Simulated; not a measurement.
# Collinear magnetic orders of Cr2FeS4

Does Cr2FeS4 prefer parallel or opposed moments?

Program: an electronic-structure code. Level of theory: PBEsol with U = 4.55 eV on Cr d and U = 5.85 eV on Fe d; plane-wave spin-polarised DFT, collinear, default PAW files, self-consistent single point. Results are calculated unless marked as measured.

In doubt: warnings of the run leave room for a lower electronic state (step 2), so energies may not be the lowest and differences between runs may mislead.

## (1) The starting structure

It takes space group C2/m (No. 12, monoclinic). The conventional cell has a = 11.932 Å, b = 3.184 Å, c = 5.674 Å, α = 90.00°, β = 114.97°, γ = 90.00°. Cr has 6 S at 2.23 to 2.46 Å nearest. Fe has 6 S at 2.27 to 2.33 Å nearest. Nearest to S lie 2 Fe at 2.33 Å and 3 Cr at 2.45 to 2.46 Å. S has 3 Cr at 2.23 to 2.25 Å and 1 Fe at 2.27 Å nearest. Farther neighbours and most contacts between anions are not listed.

## (2) Run 1 (ferro +++)

The first start has every moment pointing the same way.

File input.yaml:

```yaml
crystal:
  lattice:
    - [5.96617, -1.592163, 0.0]
    - [5.96617, 1.592163, 0.0]
    - [-2.394852, 0.0, 5.143296]
  atoms:
    - { symbol: Cr, position: [0.738129, 0.738129, 0.680536], spin: 3.0 }
    - { symbol: Cr, position: [0.261871, 0.261871, 0.319464], spin: 3.0 }
    - { symbol: Fe, position: [0.0, 0.0, 0.0], spin: 4.0 }
    - { symbol: S, position: [0.638213, 0.638213, 0.978656] }
    - { symbol: S, position: [0.361787, 0.361787, 0.021344] }
    - { symbol: S, position: [0.893506, 0.893506, 0.560195] }
    - { symbol: S, position: [0.106494, 0.106494, 0.439805] }
magnetization:
  spin_polarized: true
kpoints:
  mp_grid: { grid: [10, 10, 6] }
hamiltonian:
  xc: pbesol
  hubbard:
    sites:
      - { species: Cr, l: d, u_eff: 4.55 }
      - { species: Fe, l: d, u_eff: 5.85 }
    projectors: ortho-atomic
scf:
  occupations: { method: fermi_dirac, width: 0.1 }
checkpoint:
  write: ground.run
  compress: false
  write_wavefunctions: false
  write_every: 100000
```

The run is started by

```bash
dft run input.yaml --threads 4 --pin off --max-ram 8192MiB --backend cpu --events-out ev --progress --plain --runs-dir out
```

Numbers of over 12 decimals in the logs are rounded to 6 here.

The program printed:

```text
Engine: dft, aarch64-unknown-linux-gnu
Pseudopotentials: kind: paw
Pseudopotential: Cr, paw, valence charge 14, recommended cutoff 420 eV (normal), Cr.paw
Pseudopotential: Fe, paw, valence charge 16, recommended cutoff 420 eV (normal), Fe.paw
Pseudopotential: S, paw, valence charge 6, recommended cutoff 420 eV (normal), S.paw
Functional definition: PBEsol
  exchange = pbesol_x
  correlation = pbesol_c
Crystal: 7 atoms, lattice volume = 97.714 Å³
Basis set: ecut = 420 eV, 1907 PW (Γ)
Bands: 47, of which v1, the nominal top of the filled ones, is band 34 counted from 1 (33 counted from 0)
Symmetry: 4 space group operations
Space group: C2/m (ITA 12), of the structure as read, at distance tolerance 4.6e-5 Å
Magnetic group: BNS 12.58 (UNI 65), of the structure as read, at distance tolerance 4.6e-5 Å
k-points: 172 of 600
Non-local potential: Cr, projectors of the file, l = 0: 3, l = 1: 2, l = 2: 3, l = 3: 1
Non-local potential: Fe, projectors of the file, l = 0: 3, l = 1: 2, l = 2: 3, l = 3: 1
Non-local potential: S, projectors of the file, l = 0: 2, l = 1: 2, l = 2: 2
PAW form: soft (Blöchl's): semilocal exchange-correlation on the pseudo side does not see the compensation charge
PAW frozen core: Cr, regenerated for the run's functional, and the local potential with it (the file was generated under x = pbe(κ = 0.804, μ = 0.219515), c = pbe(β = 0.066725))
PAW frozen core: Fe, regenerated for the run's functional, and the local potential with it (the file was generated under x = pbe(κ = 0.804, μ = 0.219515), c = pbe(β = 0.066725))
PAW frozen core: S, regenerated for the run's functional, and the local potential with it (the file was generated under x = pbe(κ = 0.804, μ = 0.219515), c = pbe(β = 0.066725))
PAW one-centre angular grid: Cr, 590 points (default); XC on 64 Gauss nodes
PAW one-centre angular grid: Fe, 590 points (default); XC on 64 Gauss nodes
PAW one-centre angular grid: S, 110 points (default); XC on 64 Gauss nodes
Initial density: superposition of atomic densities (chi_scale 0.1, normalization cell, long waves kept (reshape's long-wave potential 0.03 eV rms))
Starting moments: Σ|m| = 10 μB on 3 of 7 sites
Initial wavefunctions: pseudopotential atomic-orbital guess
Functional: x = pbesol(κ = 0.804, μ = 0.123457), c = pbesol(β = 0.046)
SCF iter   1: F=—  HF=-14679.657722 eV  |F-HF|=—  |Δ(HF+E_count)|=         —  Δρ=5.46e-2 (↑5.46e-2 ↓5.25e-2)  dr2=8.88e0  dr2_m=5.12e-1  M=10.395 μB ∫|m|=10.762 μB  β_m=1.00  ethr=3.10e-3  ⟨swp⟩=7.3  Hψ=67073  notcnv=0
preconditioner: auto → Kerker (q_TF=auto, 2.568 Å⁻¹)  [metal: Δε(μ)=0.000 eV  Ē_g=10.070 eV  σ=0.100 eV  W_gap=0.00  n_scr=30 (ndim 8)  ℏωp=24.9 eV  f_vac=0.000  D(μ)=4.08/eV (n_scr^D=38)]
spin=Collinear: Kerker preconditioning applied to the charge; magnetization (m = ρ↑ − ρ↓) channel mixes plain (no charge-response kernel on spin).
SCF iter   2: F=—  HF=-14679.314900 eV  |F-HF|=—  |Δ(HF+E_count)|=   3.43e-1  Δρ=3.10e-2 (↑2.06e-2 ↓3.10e-2)  dr2=2.01e0  dr2_m=1.92e-1  M=10.220 μB ∫|m|=10.992 μB  β_m=0.30  ethr=3.10e-3  ⟨swp⟩=2.8  Hψ=33215  notcnv=0  defer=606
SCF iter   3: F=—  HF=-14679.429212 eV  |F-HF|=—  |Δ(HF+E_count)|=   1.14e-1  Δρ=2.74e-2 (↑1.93e-2 ↓2.74e-2)  dr2=7.69e-1  dr2_m=3.42e-1  M=10.048 μB ∫|m|=11.028 μB  β_m=0.30  ethr=2.96e-3  ⟨swp⟩=2.1  Hψ=21978  notcnv=0  defer=616
SCF iter   4: F=—  HF=-14679.689485 eV  |F-HF|=—  |Δ(HF+E_count)|=   2.60e-1  Δρ=1.84e-2 (↑1.84e-2 ↓1.71e-2)  dr2=1.34e-1  dr2_m=2.58e-1  M=10.013 μB ∫|m|=11.078 μB  β_m=0.30  ethr=1.13e-3  ⟨swp⟩=2.6  Hψ=29604  notcnv=0  defer=621
SCF iter   5: F=—  HF=-14680.008037 eV  |F-HF|=—  |Δ(HF+E_count)|=   3.19e-1  Δρ=1.87e-2 (↑1.35e-2 ↓1.87e-2)  dr2=1.01e-1  dr2_m=2.18e-1  M=9.994 μB ∫|m|=11.063 μB  β_m=0.30  ethr=1.97e-4  ⟨swp⟩=2.1  Hψ=27899  notcnv=0  defer=621
SCF iter   6: F=—  HF=-14680.237728 eV  |F-HF|=—  |Δ(HF+E_count)|=   2.30e-1  Δρ=1.48e-2 (↑1.04e-2 ↓1.48e-2)  dr2=4.93e-2  dr2_m=1.37e-1  M=9.998 μB ∫|m|=11.072 μB  β_m=0.30  ethr=1.48e-4  ⟨swp⟩=2.0  Hψ=23330  notcnv=0  defer=616
SCF iter   7: F=—  HF=-14680.381107 eV  |F-HF|=—  |Δ(HF+E_count)|=   1.43e-1  Δρ=1.44e-2 (↑1.44e-2 ↓6.41e-3)  dr2=7.30e-2  dr2_m=8.89e-2  M=10.000 μB ∫|m|=11.141 μB  β_m=0.30  ethr=7.25e-5  ⟨swp⟩=2.0  Hψ=32274  notcnv=0  defer=622
SCF iter   8: F=—  HF=-14680.449276 eV  |F-HF|=—  |Δ(HF+E_count)|=   6.82e-2  Δρ=7.68e-3 (↑7.68e-3 ↓7.28e-3)  dr2=3.03e-3  dr2_m=4.94e-2  M=9.999 μB ∫|m|=11.113 μB  β_m=0.30  ethr=7.25e-5  ⟨swp⟩=2.0  Hψ=30362  notcnv=0  defer=622
Mixer restart at iter 8: flushing history
spin-set hold released at iteration 8 (site moments contracting): the magnetisation degrees of freedom join the quasi-Newton model from the next iteration; the mixer history was flushed
SCF iter   9: F=—  HF=-14680.499226 eV  |F-HF|=—  |Δ(HF+E_count)|=   4.99e-2  Δρ=6.03e-3 (↑5.72e-3 ↓6.03e-3)  dr2=2.64e-3  dr2_m=3.04e-2  M=10.000 μB ∫|m|=11.113 μB  β_m=0.65  ethr=4.46e-6  ⟨swp⟩=2.0  Hψ=27004  notcnv=0  defer=620
[...]
SCF iter  28: F=—  HF=-14680.589083 eV  |F-HF|=—  |Δ(HF+E_count)|=   1.29e-4  Δρ=4.09e-5 (↑1.24e-5 ↓4.09e-5)  dr2=6.30e-7  dr2_m=4.19e-7  M=9.998 μB ∫|m|=11.080 μB  β_m=0.88  ethr=1.12e-8  ⟨swp⟩=3.1  Hψ=33957  notcnv=0  defer=625
SCF iter  29: F=—  HF=-14680.589090 eV  |F-HF|=—  |Δ(HF+E_count)|=   7.59e-6  Δρ=1.32e-4 (↑2.52e-5 ↓1.32e-4)  dr2=4.66e-6  dr2_m=3.95e-6  M=9.998 μB ∫|m|=11.078 μB  β_m=0.88  ethr=9.26e-10  ⟨swp⟩=4.4  Hψ=44730  notcnv=0  defer=625
SCF iter  30: F=—  HF=-14680.589127 eV  |F-HF|=—  |Δ(HF+E_count)|=   3.72e-5  Δρ=2.75e-5 (↑5.17e-6 ↓2.75e-5)  dr2=2.58e-7  dr2_m=1.71e-7  M=9.997 μB ∫|m|=11.079 μB  β_m=0.94  ethr=9.26e-10  ⟨swp⟩=3.5  Hψ=40642  notcnv=0  defer=626
SCF iter  31: F=—  HF=-14680.589128 eV  |F-HF|=—  |Δ(HF+E_count)|=   1.04e-6  Δρ=1.36e-5 (↑3.40e-6 ↓1.36e-5)  dr2=7.50e-8  dr2_m=4.07e-8  M=9.997 μB ∫|m|=11.078 μB  β_m=0.95  ethr=1.47e-10  ⟨swp⟩=1.0  Hψ=52387  notcnv=0
SCF iter  32: F=-14680.589129 eV  HF=-14680.589129 eV  |F-HF|=2.95e-10  |Δ(HF+E_count)|=   5.65e-7  Δρ=1.14e-6 (↑7.70e-7 ↓1.14e-6)  dr2=3.10e-9  dr2_m=2.35e-10  M=9.997 μB ∫|m|=11.078 μB  ethr=1.10e-10  ⟨swp⟩=3.3  Hψ=41272  notcnv=0
SCF 1 converged in 32 iterations: F = -14680.589129 eV  dr2 = 3.10e-9
  greatest PAW one-centre occupation: 1.004 electrons in one spin orbital (limit 2), on the Fe atom at site 2 (counted from 0), in its partial waves of l = 1
Symmetry: 2 space group operations
k-points: 304 of 600
Initial density: read from a saved state, or passed on in memory by an earlier SCF of this step, an earlier step, the calling program or the single point that the run made first
Starting moments: Σ|m| = 10 μB on 3 of 7 sites; this step starts from the density that it was given
Initial wavefunctions: those read from a saved state, or passed on in memory by an earlier step or the calling program
iter 1 solved again at ethr=4.59e-12 eV; its pass at ethr=1.47e-6 eV (dr2=3.12e-9 eV) is discarded
SCF iter   1: F=—  HF=-14680.589129 eV  |F-HF|=—  |Δ(HF+E_count)|=         —  Δρ=1.14e-6 (↑7.69e-7 ↓1.14e-6)  dr2=3.13e-9  dr2_m=2.36e-10  M=9.997 μB ∫|m|=11.078 μB  ethr=4.59e-12  ⟨swp⟩=1.0  Hψ=135900  notcnv=0
preconditioner: auto → Kerker (q_TF=auto, 2.568 Å⁻¹)  [metal: Δε(μ)=0.010 eV  Ē_g=10.075 eV  σ=0.100 eV  W_gap=0.03  n_scr=30 (ndim 8)  ℏωp=24.9 eV  f_vac=0.002  D(μ)=1.57/eV (n_scr^D=6)]
spin=Collinear: Kerker preconditioning applied to the charge; magnetization (m = ρ↑ − ρ↓) channel mixes plain (no charge-response kernel on spin).
SCF iter   2: F=—  HF=-14680.589129 eV  |F-HF|=—  |Δ(HF+E_count)|=   6.96e-8  Δρ=1.63e-5 (↑1.63e-5 ↓1.51e-5)  dr2=1.21e-6  dr2_m=2.15e-8  M=9.997 μB ∫|m|=11.078 μB  ethr=1.47e-6  ⟨swp⟩=1.0  Hψ=85989  notcnv=0
SCF iter   3: F=—  HF=-14680.589129 eV  |F-HF|=—  |Δ(HF+E_count)|=   5.75e-8  Δρ=5.56e-6 (↑5.56e-6 ↓3.87e-6)  dr2=1.10e-7  dr2_m=3.26e-9  M=9.997 μB ∫|m|=11.078 μB  ethr=2.18e-9  ⟨swp⟩=1.0  Hψ=59596  notcnv=0
SCF iter   4: F=-14680.589129 eV  HF=-14680.589129 eV  |F-HF|=4.61e-9  |Δ(HF+E_count)|=   5.49e-9  Δρ=1.19e-6 (↑1.19e-6 ↓9.30e-7)  dr2=5.25e-9  dr2_m=8.64e-11  M=9.997 μB ∫|m|=11.078 μB  ethr=1.47e-10  ⟨swp⟩=1.0  Hψ=59584  notcnv=0
an SCF along what the orbitals of the run's state read of its open shells (or to have them read: on a GPU, or by another smearing), with 2 of the crystal's symmetry operations given up (304 k-points in place of 172), reached no lower state that the run goes on to. This is no proof of a minimum
WARN: an SCF from ferrimagnetic starting moments (-3.38, 3.38, 4.00, 0.00, 0.00, 0.00, 0.00 Bohr magnetons, atom by atom) was not made, by what the run has read of turns of its moments that order reads lower: the deck asks for what bars it, or types moments that do (magnetization.spin_polarized, in the input reference, names some of the keys), or the run goes by scf.lower_state_search: light, the default, which as a rule tries one only behind a close that has lost an order of both signs, or on which an open d or half-filled 4f shell of a PAW file has lost a moment that was set nearer to Hund's than to what is left; [rest of the remark cut]
SCF converged after 32 iterations
Magnetization: 9.9975 μB (38.9987 up, 29.0013 down)
Absolute magnetization: 11.0792 μB (∫|ρ↑−ρ↓|, with the PAW one-centre terms)
Spin contamination: 0.5110 ħ² per cell (⟨S²⟩ above its minimum at these occupations)
Per-site moments (μB) at R_I (Å): [(2.985366, 0.919807), (2.985366, 0.919807), (3.165965, 0.937396), (-0.077482, 0.961941), (-0.077482, 0.961941), (-0.136245, 0.919807), (-0.136245, 0.919807)]
Free energy (F): -14680.589129 eV
Harris-Foulkes:  -14680.589129 eV  (|F-HF|=2.95e-10)
Internal energy: -14680.536633 eV  (E = F + TS)
E sigma→0 (E₀):  -14680.562881 eV
Entropy (-TS):   -0.052496 eV (-7.499 meV/atom)
Fermi energy:    13.313220 eV
--- Per-component energies (eV) ---
  E_band       = -671.699914
  E_kinetic    = 1481.501160
  E_local      = -7003.755931  (includes V_loc(G=0)·N_el)
  E_nonlocal   = 517.249818
  E_hartree    = 3017.808061
  E_xc         = -784.914745
  E_vxc        = -863.997437  (∫ρ·V_xc dr)
  E_hubbard    = 6.896346  (on-site DFT+U / exact-exchange correction)
  E_vhub       = -27.503537  (the Hubbard potential's part of the band-sum identity)
  E_paw        = -6018.455980  (= ΣΔE_a)
  E_vpaw       = -810.815184  (= ΣTr[D̂ρ^β])
  E_aug_tail   = 0.001534  (compensation charges beyond the density's cutoff)
  E_ewald      = -5897.613894
  E_core_change = 0.746998  (= ΣΔE_core)
  E_smearing   = -0.052496  (= −TS)
  E_closure    = 0.000000  (closes the sum)
  Σ components = -14680.589129   (vs F -14680.589129, Δ=0.00e0)
Occupation matrices written to <dir>
```

It took 5.9 min on 4 threads of Arm Neoverse V1, shared host; peak memory 7.2 GiB.

The column dr2 measures how far the density is from self-consistency, as an energy; F and HF (Harris–Foulkes) agree once it is small.

Site moment by atom:

```
atom  site moment (μB)
 Cr1              2.99
 Cr2              2.99
 Fe3              3.17
  S4             -0.08
  S5             -0.08
  S6             -0.14
  S7             -0.14
```

The run ends ferromagnetic, with moments up to 3.17 μB.

## (3) Run 2 (ferri +−+)

Opposed moments come next; the k mesh has the same density, so that energies compare.

To compare like with like, the orbital state of the lowest run so far is carried over.

File input.yaml:

```yaml
crystal:
  lattice:
    - [5.96617, -1.592163, 0.0]
    - [5.96617, 1.592163, 0.0]
    - [-2.394852, 0.0, 5.143296]
  atoms:
    - { symbol: Cr, position: [0.738129, 0.738129, 0.680536], spin: 3.0 }
    - { symbol: Cr, position: [0.261871, 0.261871, 0.319464], spin: -3.0 }
    - { symbol: Fe, position: [0.0, 0.0, 0.0], spin: 4.0 }
    - { symbol: S, position: [0.638213, 0.638213, 0.978656] }
    - { symbol: S, position: [0.361787, 0.361787, 0.021344] }
    - { symbol: S, position: [0.893506, 0.893506, 0.560195] }
    - { symbol: S, position: [0.106494, 0.106494, 0.439805] }
magnetization:
  spin_polarized: true
kpoints:
  mp_grid: { grid: [10, 10, 6] }
hamiltonian:
  xc: pbesol
  hubbard:
    occupation_matrices:
      a0_more:
        matrix:
          - [0.9463, 0.046, 0.0, 0.0608, 0.0]
          - [0.046, 0.8411, 0.0, -0.1343, 0.0]
          - [0.0, 0.0, 0.7229, 0.0, 0.1659]
          - [0.0608, -0.1343, 0.0, 0.8416, 0.0]
          - [0.0, 0.0, 0.1659, 0.0, 0.8641]
      a0_less:
        matrix:
          - [0.0706, -0.0204, 0.0, -0.0253, 0.0]
          - [-0.0204, 0.1588, 0.0, 0.0635, 0.0]
          - [0.0, 0.0, 0.1931, 0.0, -0.0666]
          - [-0.0253, 0.0635, 0.0, 0.1422, 0.0]
          - [0.0, 0.0, -0.0666, 0.0, 0.1162]
      a1_more:
        matrix:
          - [0.9463, 0.046, 0.0, 0.0608, 0.0]
          - [0.046, 0.8411, 0.0, -0.1343, 0.0]
          - [0.0, 0.0, 0.7229, 0.0, 0.1659]
          - [0.0608, -0.1343, 0.0, 0.8416, 0.0]
          - [0.0, 0.0, 0.1659, 0.0, 0.8641]
      a1_less:
        matrix:
          - [0.0706, -0.0204, 0.0, -0.0253, 0.0]
          - [-0.0204, 0.1588, 0.0, 0.0635, 0.0]
          - [0.0, 0.0, 0.1931, 0.0, -0.0666]
          - [-0.0253, 0.0635, 0.0, 0.1422, 0.0]
          - [0.0, 0.0, -0.0666, 0.0, 0.1162]
      a2_more:
        matrix:
          - [0.9495, 0.0091, 0.0, 0.0055, 0.0]
          - [0.0091, 0.9816, 0.0, -0.0036, 0.0]
          - [0.0, 0.0, 0.9901, 0.0, -0.0006]
          - [0.0055, -0.0036, 0.0, 0.9937, 0.0]
          - [0.0, 0.0, -0.0006, 0.0, 0.97]
      a2_less:
        matrix:
          - [0.2616, 0.0973, 0.0, 0.0045, 0.0]
          - [0.0973, 0.9362, 0.0, -0.0638, 0.0]
          - [0.0, 0.0, 0.0494, 0.0, 0.0178]
          - [0.0045, -0.0638, 0.0, 0.0684, 0.0]
          - [0.0, 0.0, 0.0178, 0.0, 0.3004]
    sites:
      - { site: 0, l: d, u_eff: 4.55, starting_ns: [{ spin: up, occupation_matrix: a0_more }, { spin: down, occupation_matrix: a0_less }] }
      - { site: 1, l: d, u_eff: 4.55, starting_ns: [{ spin: up, occupation_matrix: a1_less }, { spin: down, occupation_matrix: a1_more }] }
      - { site: 2, l: d, u_eff: 5.85, starting_ns: [{ spin: up, occupation_matrix: a2_more }, { spin: down, occupation_matrix: a2_less }] }
    projectors: ortho-atomic
scf:
  occupations: { method: fermi_dirac, width: 0.1 }
  lower_state_search: "off"
checkpoint:
  write: ground.run
  compress: false
  write_wavefunctions: false
  write_every: 100000
```

The program printed:

```text
[...]
Crystal: 7 atoms, lattice volume = 97.714 Å³
Basis set: ecut = 420 eV, 1907 PW (Γ)
Bands: 47, of which v1, the nominal top of the filled ones, is band 34 counted from 1 (33 counted from 0)
Symmetry: 2 space group operations
[...]
k-points: 172 of 600 (time reversal used)
[...]
Starting moments: Σ|m| = 10 μB on 3 of 7 sites
[...]
SCF iter   1: F=—  HF=-14682.339233 eV  |F-HF|=—  |Δ(HF+E_count)|=         —  Δρ=7.56e-2 (↑6.26e-2 ↓7.56e-2)  dr2=1.18e1  dr2_m=1.40e0  M=3.988 μB ∫|m|=9.730 μB  β_m=0.30  ethr=3.10e-3  ⟨swp⟩=7.0  Hψ=67307  notcnv=0  defer=143
[...]
spin=Collinear: Resta preconditioning applied to the charge; magnetization (m = ρ↑ − ρ↓) channel mixes plain (no charge-response kernel on spin).
SCF iter   2: F=—  HF=-14680.841680 eV  |F-HF|=—  |Δ(HF+E_count)|=    1.50e0  Δρ=3.48e-2 (↑2.79e-2 ↓3.48e-2)  dr2=1.80e0  dr2_m=4.49e-1  M=3.833 μB ∫|m|=10.245 μB  β_m=0.30  ethr=3.10e-3  ⟨swp⟩=3.0  Hψ=34833  notcnv=0  defer=1220
[...]
SCF iter  39: F=-14681.067927 eV  HF=-14681.067927 eV  |F-HF|=8.76e-9  |Δ(HF+E_count)|=   3.92e-7  Δρ=1.06e-6 (↑1.03e-6 ↓1.06e-6)  dr2=1.02e-8  dr2_m=1.09e-10  M=3.949 μB ∫|m|=10.131 μB  ethr=4.37e-11  ⟨swp⟩=1.0  Hψ=47525  notcnv=0
WARN: hamiltonian.hubbard: on 1 of 6 specified blocks the occupation matrix of this SCF's result fails the test of the specified filling. At site 2 ↓ (sites count from 0 in the list of atoms of the cell that this SCF solves) the least filled combination of the orbitals specified full has occupation 0.704, and the fullest combination of the orbitals specified empty has occupation 0.327; the filling counts as kept wher [...]
SCF 1 converged in 39 iterations: F = -14681.067927 eV  dr2 = 1.02e-8
[...]
SCF converged after 39 iterations
an eigenvalue changed by more than its tolerance at an iteration that met the thresholds in force, so the SCF went on 2 times, its first undamped step at iteration 37: the last check found none over its tolerance
Magnetization: 3.9487 μB (35.9744 up, 32.0256 down)
Absolute magnetization: 10.1303 μB (∫|ρ↑−ρ↓|, with the PAW one-centre terms)
[...]
Per-site moments (μB) at R_I (Å): [(2.771442, 0.919807), (-2.478250, 0.919807), (3.199234, 0.937396), (0.069507, 0.961941), (0.00453382, 0.961941), (0.058161, 0.919807), (-0.030239, 0.919807)]
Free energy (F): -14681.067927 eV
[...]
Internal energy: -14681.044412 eV  (E = F + TS)
E sigma→0 (E₀):  -14681.056170 eV
Entropy (-TS):   -0.023515 eV (-3.359 meV/atom)
Fermi energy:    13.239717 eV
[...]
--- Specified on-site occupations, and those of the state reported ---
  electrons in the specified blocks: 16.2947 specified, 16.3750 found
  site 2 (l=d) ↓: largest change of an orbital's occupation 0.4704; electrons 1.6160 specified, 1.6174 found; spectral distance 0.0382
[...]
site 1 (l=d) ↑: largest change of an orbital's occupation 0.1081; electrons 0.6809 specified, 1.0272 found; spectral distance 0.1600
[...]
Occupation matrices written to <dir>
```

Run time: 2.7 min. Hardware: 4 threads; peak memory 1.5 GiB; 11 min of CPU time.

Site moment by atom:

```
atom  site moment (μB)
 Cr1              2.77
 Cr2             -2.48
 Fe3              3.20
  S4              0.07
  S5              0.00
  S6              0.06
  S7             -0.03
```

The program warns that the typed orbital occupations were not kept in this run.

The run ends ferrimagnetic, with moments up to 3.20 μB, 68.4 meV an atom below the first run in free energy.

(Part 1 of 2 ends here.)

[Logs and program files are shortened in this print: banners, set-up blocks, solver, clock and traceback lines can be left out without a mark of their own.]

[Logs are printed without paths, hosts, clocks, repeated set-up lines and the standing remarks that a program may print on its own settings, such as how far it seeks lower states.]

[Hosts, paths, dates, database ids (printed as entryN), source tags and the programs' standing remarks are cut or masked in the printed files.]

[Where a cell is said to come from a database of computed structures, the database is the Materials Project.]
